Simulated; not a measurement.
Computed results, one entry a study.

### SiO2 (I-42d): the cell at rest

Symmetry: I-42d, No. 122, tetragonal system. Conventional cell: a = 4.929 Å, b = 4.929 Å, c = 7.271 Å, α = 90.00°, β = 90.00°, γ = 90.00°. Nearest to Si lie 4 O at 1.60 Å. Nearest to O lie 2 Si at 1.60 Å. Farther neighbours and most contacts between anions are not listed.

```xyz
6
Lattice="-2.4645 2.4645 3.6353 2.4645 -2.4645 3.6353 2.4645 2.4645 -3.6353" Properties=species:S:1:pos:R:3 pbc="T T T"
Si    0.0000    0.0000    0.0000
Si    0.0000    2.4645    1.8177
O     1.2323    2.9375    2.7265
O     0.4730    1.2323    0.9088
O    -1.2323    1.9915    2.7265
O    -0.4730    3.6968    0.9088
```

```yaml
method: DFT LDA, scalar-relativistic, plane waves, PseudoDojo norm-conserving pseudopotentials
program: unnamed code
settings_of_one_run: cutoff 1142.88 eV, 8×8×8 k-mesh, fixed occupations
cost: 3 runs, 3.6 min in all on 4 threads of Arm Neoverse N1, shared host (the runs of this entry)
space_group_after_relaxation_within_0p01_a: I-42d
lattice_constant_a: 4.929 Å
lattice_constant_b: 4.929 Å
lattice_constant_c: 7.271 Å
volume_per_atom: 14.7 Å³
gap_on_the_k_mesh: 5.83 eV
```

The largest force component left is 0.75 meV/Å and the pressure is 0.003 GPa, within the tolerances set. The cell now holds 14.72 Å³/atom. The relaxation keeps the symmetry of its start, so it says nothing on stability against lower symmetry.

[Logs are printed without paths, hosts, clocks, repeated set-up lines and the standing remarks that a program may print on its own settings, such as how far it seeks lower states.]

[Hosts, paths, dates, database ids (printed as entryN), source tags and the programs' standing remarks are cut or masked in the printed files.]
